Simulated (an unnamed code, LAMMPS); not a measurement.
# Amorphous Hg30S21Se9 (60 atoms) in motion

How do the atoms of amorphous Hg30S21Se9 (60 atoms) move, and what local order do they keep?

Calculated with the unnamed code; Kohn-Sham DFT, LDA, PAW (set soft_2), plane waves.

**1. The starting structure**

The cell holds 60 atoms: 30 Hg, 21 S and 9 Se. Cell: a = 11.895 Å, b = 11.895 Å, c = 11.895 Å, α = 90.0°, β = 90.0°, γ = 90.0°. 60 atoms (30 Hg, 21 S, 9 Se) placed at random at 7.3 g/cm³, melted at 2500 K for 10 ps at fixed volume with the Stillinger-Weber II-VI potential (Zhou et al., Phys. Rev. B 88, 085309 (2013)). Quenched from 2500 K to 300 K at 3 K/ps and fixed volume, held 5 ps, then minimised at fixed cell.

Limits known from the start: The quench rate of 3 K/ps far exceeds what a furnace or splat quench reaches, so expect more defects and frozen-in strain than in a real sample. The starting topology of bonds comes from the classical model, and needn't be the one that DFT or experiment would give. Only the Γ point is sampled, in a cell whose shortest periodic width is 12 Å. No spin–orbit coupling is included, so levels derived from the heavy atoms are approximate.

**2. Making the structure**

A classical potential supplies the starting structure, since it reaches far longer times than DFT.

This step: classical MD, Stillinger-Weber II-VI potential (Zhou et al., Phys. Rev. B 88, 085309 (2013)) (LAMMPS 22 Jul 2025 - Update 4).

File in.lmp:

```
# melt-quench of Hg30S21Se9
units metal
atom_style atomic
boundary p p p
region box block 0 11.8949 0 11.8949 0 11.8949
create_box 3 box
mass 1 200.5920   # Hg
mass 2 32.0600   # S
mass 3 78.9710   # Se
create_atoms 1 random 30 323401 NULL overlap 2.19 maxtry 2000
create_atoms 2 random 21 323408 NULL overlap 2.19 maxtry 2000
create_atoms 3 random 9 323415 NULL overlap 2.19 maxtry 2000
pair_style sw
pair_coeff * * CdTeZnSeHgS0.sw Hg S Se
neigh_modify delay 0 every 1 check yes
thermo_style custom step time temp pe press density
thermo_modify norm yes
timestep 0.001
thermo 100
min_style cg
minimize 1e-4 1e-4 200 2000
reset_timestep 0
velocity all create 2500 323402 mom yes dist gaussian
fix lim all nve/limit 0.05
fix lan all langevin 2500 2500 0.1 323403 zero yes
thermo 500
run 1000 post no
unfix lim
unfix lan
thermo 1666
fix md all nvt temp 2500 2500 0.1
run 10000 post no
unfix md
thermo 73333
fix md all nvt temp 2500 300 0.1
run 733333 post no
unfix md
thermo 2500
fix md all nvt temp 300 300 0.1
run 5000 post no
unfix md
thermo 100
min_style cg
minimize 0 1e-3 2000 20000
write_dump all custom glass.dump id type xs ys zs modify sort id
```

Started as:

```bash
lmp -in in.lmp -log none -nocite
```

Log:

```text
LAMMPS (22 Jul 2025 - Update 4)
Created orthogonal box = (0 0 0) to (11.8949 11.8949 11.8949)
Created 30 atoms
Created 21 atoms
Created 9 atoms
   Step          Time           Temp          PotEng         Press         Density
         0   0              0             -0.066697381    275002.4       7.3030053
        85   0.085          0             -1.5577504     -7706.2654      7.3030053
Minimization stats:
  Stopping criterion = energy tolerance
  Energy initial, next-to-last, final =
    -0.066697380772747  -1.55763314052916  -1.55775044199162
  Force two-norm initial, final = 59.023999 0.30854064
  Iterations, force evaluations = 85 135
   Step          Time           Temp          PotEng         Press         Density
         0   0              2500          -1.5577504      4393.9573      7.3030053
       500   0.5            2479.461      -1.2338964      24359.966      7.3030053
[... 10 lines left out ...]
[... 1 line left out ...]
   Step          Time           Temp          PotEng         Press         Density
[... 12 lines left out ...]
   Step          Time           Temp          PotEng         Press         Density
[... 2 lines left out ...]
    747500   747.5          306.75076     -1.6803801      4718.0977      7.3030053
    749333   749.333        344.56418     -1.6798716      4834.8189      7.3030053
   Step          Time           Temp          PotEng         Press         Density
    749333   749.333        344.56418     -1.6798716      4834.8188      7.3030053
    749381   749.381        344.56418     -1.7168023      2398.4014      7.3030053
Minimization stats:
  Stopping criterion = force tolerance
  Energy initial, next-to-last, final =
     -1.67987156931593   -1.7168023073923  -1.71680230894358
  Force two-norm initial, final = 6.6677069 0.00099483049
  Iterations, force evaluations = 48 96
```

**3. Dynamics started at 400 K**

Without a thermostat the total energy must stay constant, which tests forces and time step. The time step is 2.0 fs.

File input.yaml:

```yaml
crystal:
  lattice:
    - [11.8949, 0.0, 0.0]
    - [0.0, 11.8949, 0.0]
    - [0.0, 0.0, 11.8949]
  atoms:
    - { symbol: Hg, position: [0.57487, 0.70301, 0.55582] }
    - { symbol: Hg, position: [0.74074, 0.44256, 0.42408] }
    - { symbol: Hg, position: [0.07557, 0.43817, 0.54562] }
    - { symbol: Hg, position: [0.92845, 0.72315, 0.39652] }
    - { symbol: Hg, position: [0.98642, 0.69718, 0.90521] }
    - { symbol: Hg, position: [0.34552, 0.26286, 0.76655] }
    - { symbol: Hg, position: [0.29271, 0.61095, 0.77381] }
    - { symbol: Hg, position: [0.12171, 0.36828, 0.96942] }
    - { symbol: Hg, position: [0.77844, 0.94983, 0.33049] }
    - { symbol: Hg, position: [0.6599, 0.2114, 0.90788] }
    - { symbol: Hg, position: [0.76868, 0.83723, 0.67136] }
    - { symbol: Hg, position: [0.21579, 0.58918, 0.19253] }
    - { symbol: Hg, position: [0.66553, 0.35005, 0.66235] }
    - { symbol: Hg, position: [0.40316, 0.46919, 0.48214] }
    - { symbol: Hg, position: [0.3581, 0.07686, 0.04434] }
    - { symbol: Hg, position: [0.99561, 0.29539, 0.75175] }
    - { symbol: Hg, position: [0.84022, 0.90881, 0.97662] }
    - { symbol: Hg, position: [0.25588, 0.77754, 0.50193] }
    - { symbol: Hg, position: [0.96134, 0.24799, 0.23568] }
    - { symbol: Hg, position: [0.18737, 0.09776, 0.54325] }
    - { symbol: Hg, position: [0.11434, 0.92439, 0.18905] }
    - { symbol: Hg, position: [0.47237, 0.48332, 0.01444] }
    - { symbol: Hg, position: [0.24787, 0.21007, 0.28464] }
    - { symbol: Hg, position: [0.89624, 0.13054, 0.5035] }
    - { symbol: Hg, position: [0.69383, 0.16498, 0.15856] }
    - { symbol: Hg, position: [0.52979, 0.76504, 0.92853] }
    - { symbol: Hg, position: [0.51299, 0.9527, 0.74145] }
    - { symbol: Hg, position: [0.80657, 0.50664, 0.06636] }
    - { symbol: Hg, position: [0.57185, 0.72088, 0.2237] }
    - { symbol: Hg, position: [0.0979, 0.01649, 0.90511] }
    - { symbol: S, position: [0.44732, 0.88071, 0.53557] }
    - { symbol: S, position: [0.12625, 0.89986, 0.61729] }
    - { symbol: S, position: [0.07097, 0.25219, 0.42934] }
    - { symbol: S, position: [0.90079, 0.90369, 0.52087] }
    - { symbol: S, position: [0.48087, 0.12829, 0.21318] }
    - { symbol: S, position: [0.26429, 0.88186, 0.03781] }
    - { symbol: S, position: [0.50836, 0.3817, 0.20071] }
    - { symbol: S, position: [0.76915, 0.36368, 0.22382] }
    - { symbol: S, position: [0.15881, 0.15679, 0.74853] }
    - { symbol: S, position: [0.56667, 0.91503, 0.31829] }
    - { symbol: S, position: [0.39988, 0.6792, 0.09797] }
    - { symbol: S, position: [0.28534, 0.42083, 0.31054] }
    - { symbol: S, position: [0.38947, 0.11373, 0.45378] }
    - { symbol: S, position: [0.46569, 0.29916, 0.59371] }
    - { symbol: S, position: [0.72882, 0.99839, 0.81049] }
    - { symbol: S, position: [0.30694, 0.43094, 0.88877] }
    - { symbol: S, position: [0.24392, 0.57383, 0.57172] }
    - { symbol: S, position: [0.81482, 0.19709, 0.69046] }
    - { symbol: S, position: [0.1672, 0.78305, 0.83143] }
    - { symbol: S, position: [0.46643, 0.12447, 0.8677] }
    - { symbol: S, position: [0.57164, 0.56641, 0.38105] }
    - { symbol: Se, position: [0.51916, 0.62562, 0.75795] }
    - { symbol: Se, position: [0.81309, 0.63999, 0.77149] }
    - { symbol: Se, position: [0.90397, 0.02778, 0.15913] }
    - { symbol: Se, position: [0.13352, 0.74903, 0.31968] }
    - { symbol: Se, position: [0.66567, 0.4463, 0.88924] }
    - { symbol: Se, position: [0.72244, 0.72025, 0.03904] }
    - { symbol: Se, position: [0.03203, 0.54468, 0.06097] }
    - { symbol: Se, position: [0.14045, 0.17496, 0.07834] }
    - { symbol: Se, position: [0.89197, 0.5577, 0.53816] }
kpoints:
  mp_grid: { grid: [1, 1, 1] }
hamiltonian:
  xc: lda
scf:
  occupations: { method: fermi_dirac, width: 0.025 }
output:
  forces: true
md:
  timestep: 2.0
  n_steps: 54
  ensemble: nve
  temperature: 400
  initial_velocities: maxwell_boltzmann
  seed: 1719
```

Started as:

```bash
dft run input.yaml --threads 4 --pin off --max-ram 8192MiB --backend cpu --events-out ev --progress --plain --runs-dir out
```

Log:

```text
Warning: md: disabling space-group detection — thermal motion breaks the input geometry's symmetry, so no spatial operation reduces the k-mesh or symmetrises the density; time reversal is kept, so that k and −k are solved as one point where they differ and the mesh holds both, and exact exchange and, on two spinor components, a DFT+U term hold to it where the run has them: [...]
Engine: dft, x86_64-unknown-linux-gnu
Pseudopotentials: kind: paw
Pseudopotential: Hg, paw, valence charge 20, recommended cutoff 420 eV (normal), Hg.paw
Pseudopotential: S, paw, valence charge 6, recommended cutoff 420 eV (normal), S.paw
Pseudopotential: Se, paw, valence charge 16, recommended cutoff 420 eV (normal), Se.paw
[... 3 lines on functional and potentials left out ...]
Crystal: 60 atoms, lattice volume = 1682.993 Å³
Basis set: ecut = 420 eV, 32987 PW (Γ)
Bands: 522, of which v1, the nominal top of the filled ones, is band 435 counted from 1 (434 counted from 0)
Symmetry: 1 space group operations
k-points: 1
[... 10 lines on functional and potentials left out ...]
Initial density: superposition of atomic densities (neutral atoms: chi_scale 0, normalization atom), corrected by the library's trained network
Initial wavefunctions: pseudopotential atomic-orbital guess
Functional: x = slater, c = lda
SCF iter   1: F=—  HF=-472370.804050 eV  |F-HF|=—  |Δ(HF+E_count)|=         —  Δρ=7.93e-3  dr2=2.89e0  ethr=1.77e-3  ⟨swp⟩=6.0  Hψ=1842  notcnv=0  defer=13
preconditioner: auto → LDOS  [insulator: Δε(μ)=0.070 eV  Ē_g=9.718 eV  σ=0.025 eV  W_gap=0.61  n_scr=436 (ndim 8)  ℏωp=21.0 eV  f_vac=0.148  D(μ)=27.75/eV (n_scr^D=146)  ε∞_Penn≈5.7  β→1.0]
SCF iter   2: F=—  HF=-472370.533912 eV  |F-HF|=—  |Δ(HF+E_count)|=   2.70e-1  Δρ=3.94e-3  dr2=3.79e-1  ethr=3.32e-4  ⟨swp⟩=3.0  Hψ=884  notcnv=0  defer=74
SCF iter   3: F=—  HF=-472370.457198 eV  |F-HF|=—  |Δ(HF+E_count)|=   7.67e-2  Δρ=1.75e-3  dr2=1.37e-1  ethr=4.35e-5  ⟨swp⟩=2.0  Hψ=797  notcnv=0  defer=74
SCF iter   4: F=—  HF=-472370.437167 eV  |F-HF|=—  |Δ(HF+E_count)|=   2.00e-2  Δρ=6.72e-4  dr2=2.46e-2  ethr=1.57e-5  ⟨swp⟩=2.0  Hψ=602  notcnv=0  defer=74
SCF iter   5: F=—  HF=-472370.434456 eV  |F-HF|=—  |Δ(HF+E_count)|=   2.71e-3  Δρ=2.93e-4  dr2=4.24e-3  ethr=2.83e-6  ⟨swp⟩=2.0  Hψ=532  notcnv=0  defer=74
SCF iter   6: F=—  HF=-472370.433907 eV  |F-HF|=—  |Δ(HF+E_count)|=   5.49e-4  Δρ=1.92e-4  dr2=1.75e-3  ethr=4.87e-7  ⟨swp⟩=2.0  Hψ=661  notcnv=0  defer=74
SCF iter   7: F=—  HF=-472370.433687 eV  |F-HF|=—  |Δ(HF+E_count)|=   2.20e-4  Δρ=1.22e-4  dr2=7.45e-4  ethr=2.02e-7  ⟨swp⟩=2.0  Hψ=539  notcnv=0  defer=74
SCF iter   8: F=—  HF=-472370.433544 eV  |F-HF|=—  |Δ(HF+E_count)|=   1.43e-4  Δρ=7.24e-5  dr2=2.81e-4  ethr=8.56e-8  ⟨swp⟩=2.0  Hψ=704  notcnv=0  defer=74
SCF iter   9: F=—  HF=-472370.433508 eV  |F-HF|=—  |Δ(HF+E_count)|=   3.63e-5  Δρ=3.98e-5  dr2=8.12e-5  ethr=3.23e-8  ⟨swp⟩=2.0  Hψ=650  notcnv=0  defer=74
SCF iter  10: F=—  HF=-472370.433361 eV  |F-HF|=—  |Δ(HF+E_count)|=   1.47e-4  Δρ=2.04e-5  dr2=2.17e-5  ethr=9.33e-9  ⟨swp⟩=2.0  Hψ=704  notcnv=0  defer=74
SCF iter  11: F=—  HF=-472370.432712 eV  |F-HF|=—  |Δ(HF+E_count)|=   6.48e-4  Δρ=1.09e-5  dr2=5.68e-6  ethr=2.50e-9  ⟨swp⟩=2.0  Hψ=628  notcnv=0  defer=74
SCF iter  12: F=—  HF=-472370.432712 eV  |F-HF|=—  |Δ(HF+E_count)|=   7.34e-7  Δρ=5.04e-6  dr2=1.16e-6  ethr=6.52e-10  ⟨swp⟩=2.0  Hψ=555  notcnv=0  defer=74
SCF iter  13: F=—  HF=-472370.432711 eV  |F-HF|=—  |Δ(HF+E_count)|=   1.38e-7  Δρ=2.75e-6  dr2=3.14e-7  ethr=1.34e-10  ⟨swp⟩=2.0  Hψ=538  notcnv=0  defer=74
SCF iter  14: F=—  HF=-472370.432711 eV  |F-HF|=—  |Δ(HF+E_count)|=   3.07e-8  Δρ=1.57e-6  dr2=1.20e-7  ethr=3.61e-11  ⟨swp⟩=2.0  Hψ=539  notcnv=0  defer=74
SCF iter  15: F=-472370.432711 eV  HF=-472370.432711 eV  |F-HF|=3.00e-8  |Δ(HF+E_count)|=   1.12e-8  Δρ=8.10e-7  dr2=3.44e-8  ethr=6.90e-12  ⟨swp⟩=3.0  Hψ=1368  notcnv=0
SCF 1 converged in 15 iterations: F = -472370.432711 eV  dr2 = 3.44e-8
  greatest PAW one-centre occupation: 1.000 electrons in one spin orbital (limit 2), on the Hg atom at site 5 (counted from 0), in its partial waves of l = 0
md step     0: t =     0.00 fs  T =   400.0 K  F+E_penalty+E_count = -472370.43271133 eV  E_kin = 3.050536 eV  conserved = -472367.38217535 eV  (15 SCF iters)
[... from here on, the SCF cycles and remarks between the steps are left out ...]
md step     1: t =     2.00 fs  T =   401.5 K  F+E_penalty+E_count = -472370.44388240 eV  E_kin = 3.061704 eV  conserved = -472367.38217810 eV  (12 SCF iters)
md step     2: t =     4.00 fs  T =   402.9 K  F+E_penalty+E_count = -472370.45501024 eV  E_kin = 3.072840 eV  conserved = -472367.38217069 eV  (12 SCF iters)
md step     3: t =     6.00 fs  T =   404.4 K  F+E_penalty+E_count = -472370.46625271 eV  E_kin = 3.084101 eV  conserved = -472367.38215213 eV  (12 SCF iters)
md step     4: t =     8.00 fs  T =   405.9 K  F+E_penalty+E_count = -472370.47796548 eV  E_kin = 3.095843 eV  conserved = -472367.38212242 eV  (12 SCF iters)
md step     5: t =    10.00 fs  T =   407.6 K  F+E_penalty+E_count = -472370.49070135 eV  E_kin = 3.108620 eV  conserved = -472367.38208156 eV  (4 SCF iters)
md step     6: t =    12.00 fs  T =   409.5 K  F+E_penalty+E_count = -472370.50520372 eV  E_kin = 3.123174 eV  conserved = -472367.38202971 eV  (3 SCF iters)
md step     7: t =    14.00 fs  T =   411.8 K  F+E_penalty+E_count = -472370.52239360 eV  E_kin = 3.140424 eV  conserved = -472367.38196920 eV  (3 SCF iters)
md step     8: t =    16.00 fs  T =   414.5 K  F+E_penalty+E_count = -472370.54334935 eV  E_kin = 3.161447 eV  conserved = -472367.38190248 eV  (3 SCF iters)
md step     9: t =    18.00 fs  T =   418.0 K  F+E_penalty+E_count = -472370.56927869 eV  E_kin = 3.187448 eV  conserved = -472367.38183058 eV  (4 SCF iters)
md step    10: t =    20.00 fs  T =   422.2 K  F+E_penalty+E_count = -472370.60148234 eV  E_kin = 3.219725 eV  conserved = -472367.38175684 eV  (12 SCF iters)
md step    11: t =    22.00 fs  T =   427.4 K  F+E_penalty+E_count = -472370.64131071 eV  E_kin = 3.259626 eV  conserved = -472367.38168459 eV  (4 SCF iters)
md step    12: t =    24.00 fs  T =   433.8 K  F+E_penalty+E_count = -472370.69011699 eV  E_kin = 3.308501 eV  conserved = -472367.38161580 eV  (4 SCF iters)
md step    13: t =    26.00 fs  T =   441.6 K  F+E_penalty+E_count = -472370.74921027 eV  E_kin = 3.367656 eV  conserved = -472367.38155405 eV  (3 SCF iters)
md step    14: t =    28.00 fs  T =   450.8 K  F+E_penalty+E_count = -472370.81981562 eV  E_kin = 3.438314 eV  conserved = -472367.38150209 eV  (3 SCF iters)
md step    15: t =    30.00 fs  T =   461.8 K  F+E_penalty+E_count = -472370.90304709 eV  E_kin = 3.521587 eV  conserved = -472367.38146033 eV  (3 SCF iters)
md step    16: t =    32.00 fs  T =   474.5 K  F+E_penalty+E_count = -472370.99989894 eV  E_kin = 3.618470 eV  conserved = -472367.38142861 eV  (4 SCF iters)
md step    17: t =    34.00 fs  T =   489.1 K  F+E_penalty+E_count = -472371.11125531 eV  E_kin = 3.729849 eV  conserved = -472367.38140673 eV  (4 SCF iters)
md step    18: t =    36.00 fs  T =   505.7 K  F+E_penalty+E_count = -472371.23790762 eV  E_kin = 3.856513 eV  conserved = -472367.38139508 eV  (4 SCF iters)
md step    19: t =    38.00 fs  T =   524.4 K  F+E_penalty+E_count = -472371.38054982 eV  E_kin = 3.999149 eV  conserved = -472367.38140069 eV  (4 SCF iters)
md step    20: t =    40.00 fs  T =   545.2 K  F+E_penalty+E_count = -472371.53969183 eV  E_kin = 4.158246 eV  conserved = -472367.38144557 eV  (10 SCF iters)
md step    21: t =    42.00 fs  T =   568.3 K  F+E_penalty+E_count = -472371.71539325 eV  E_kin = 4.333819 eV  conserved = -472367.38157462 eV  (4 SCF iters)
md step    22: t =    44.00 fs  T =   593.3 K  F+E_penalty+E_count = -472371.90666898 eV  E_kin = 4.524798 eV  conserved = -472367.38187092 eV  (4 SCF iters)
md step    23: t =    46.00 fs  T =   619.9 K  F+E_penalty+E_count = -472372.11037578 eV  E_kin = 4.727905 eV  conserved = -472367.38247029 eV  (5 SCF iters)
[...]
md step    47: t =    94.00 fs  T =   734.7 K  F+E_penalty+E_count = -472372.98668061 eV  E_kin = 5.602879 eV  conserved = -472367.38380205 eV  (6 SCF iters)
md step    48: t =    96.00 fs  T =   759.0 K  F+E_penalty+E_count = -472373.17497858 eV  E_kin = 5.788688 eV  conserved = -472367.38629013 eV  (5 SCF iters)
md step    49: t =    98.00 fs  T =   780.3 K  F+E_penalty+E_count = -472373.33843568 eV  E_kin = 5.950718 eV  conserved = -472367.38771753 eV  (5 SCF iters)
md step    50: t =   100.00 fs  T =   795.1 K  F+E_penalty+E_count = -472373.45201268 eV  E_kin = 6.063670 eV  conserved = -472367.38834299 eV  (13 SCF iters)
md step    51: t =   102.00 fs  T =   801.8 K  F+E_penalty+E_count = -472373.50341310 eV  E_kin = 6.114739 eV  conserved = -472367.38867378 eV  (5 SCF iters)
md step    52: t =   104.00 fs  T =   799.5 K  F+E_penalty+E_count = -472373.48634110 eV  E_kin = 6.097285 eV  conserved = -472367.38905631 eV  (4 SCF iters)
md step    53: t =   106.00 fs  T =   787.6 K  F+E_penalty+E_count = -472373.39582837 eV  E_kin = 6.006352 eV  conserved = -472367.38947623 eV  (5 SCF iters)
md step    54: t =   108.00 fs  T =   765.7 K  F+E_penalty+E_count = -472373.22889678 eV  E_kin = 5.839445 eV  conserved = -472367.38945134 eV  (14 SCF iters)
SCF converged after 14 iterations
Free energy (F): -472373.228897 eV
Harris-Foulkes:  -472373.228897 eV  (|F-HF|=3.96e-8)
Internal energy: -472373.177787 eV  (E = F + TS)
E sigma→0 (E₀):  -472373.203342 eV
Entropy (-TS):   -0.051110 eV (-0.852 meV/atom)
Fermi energy:    7.554507 eV
--- Per-component energies (eV) ---
  E_band       = -19433.252183
  E_kinetic    = 21391.568566
  E_local      = -139422.263680  (includes V_loc(G=0)·N_el)
  E_nonlocal   = -2248.860622
  E_hartree    = 61496.490738
  E_xc         = -9481.313744
  E_vxc        = -10535.258625  (∫ρ·V_xc dr)
  E_paw        = -318039.664470  (= ΣΔE_a)
  E_vpaw       = -11611.440262  (= ΣTr[D̂ρ^β])
  E_aug_tail   = 0.020096  (compensation charges beyond the density's cutoff)
  E_ewald      = -86109.610861
  E_core_change = 40.456191  (= ΣΔE_core)
  E_smearing   = -0.051110  (= −TS)
  E_closure    = 0.000000  (closes the sum)
  Σ components = -472373.228897   (vs F -472373.228897, Δ=0.00e0)
--- Forces (eV/Å), atoms counted from 1 ---
  atom   1  Hg    -0.65084589     0.78510469     1.18894780
  atom   2  Hg     0.08893868     0.24374339    -0.02259941
  atom   3  Hg    -0.18266084     0.64067202     0.62337939
  atom   4  Hg     0.11386829    -0.01994316     0.27385669
  atom   5  Hg     0.41919261     0.37190765     0.26420892
  atom   6  Hg     0.20318043     0.60908301    -0.10839811
  atom   7  Hg     0.06523638    -0.26531298     0.02142284
  atom   8  Hg     0.18452916     0.43899213    -0.24057897
  atom   9  Hg    -0.85309672    -0.09940946    -0.05448083
  atom  10  Hg     0.11598858    -0.83353542     0.05923896
  atom  11  Hg    -0.11928438     0.60859489    -0.01149442
  atom  12  Hg     0.04200516     0.77576659    -0.45446461
  atom  13  Hg    -0.46735965     0.40957666    -0.05895674
  atom  14  Hg     0.33944824     0.15169675    -0.22929092
[...]
atom  59  Se     0.02167698    -0.34700929    -0.94951274
  atom  60  Se    -0.00237050    -0.06202013     0.35972092
  max |Σ_I F_I| component: 4.42e-5 eV/Å
--- MD trajectory: 54 steps, t = 0.0 → 108.0 fs ---
  final state: T = 765.7 K   F+E_penalty+E_count = -472373.22889678 eV   E_kin = 5.839445 eV
  conserved energy: peak-to-peak 2.739e-2 eV (4.565e-4 eV/atom) over 108.0 fs
```

It took 6.2 min on 4 threads of Intel Xeon 6975P-C (Granite Rapids), shared host; peak memory 2.6 GiB; 23 min of CPU time.

The program notes that it switched symmetry off.

Rows from the run:

```csv
time (fs),T (K),potential (meV/atom),conserved (meV/atom)
0.0,400,0.0,0.00
8.0,406,-0.8,0.00
14.0,412,-1.5,0.00
22.0,427,-3.5,0.01
28.0,451,-6.5,0.01
36.0,506,-13.4,0.01
44.0,593,-24.6,0.01
50.0,673,-34.8,-0.05
58.0,685,-36.4,-0.24
64.0,589,-23.8,0.20
72.0,760,-46.1,-0.26
80.0,773,-47.5,-0.10
86.0,708,-39.1,0.03
94.0,735,-42.6,-0.03
100.0,795,-50.3,-0.10
108.0,766,-46.6,-0.12
```

Mean square displacement from the first frame to the last: Hg 0.049 Å², S 0.22 Å², Se 0.12 Å².

(Part 1 of 2 ends here.)

[Logs are printed without paths, hosts, clocks, repeated set-up lines and the standing remarks that a program may print on its own settings, such as how far it seeks lower states.]

[Hosts, paths, dates, database ids (printed as entryN), source tags and the programs' standing remarks are cut or masked in the printed files.]
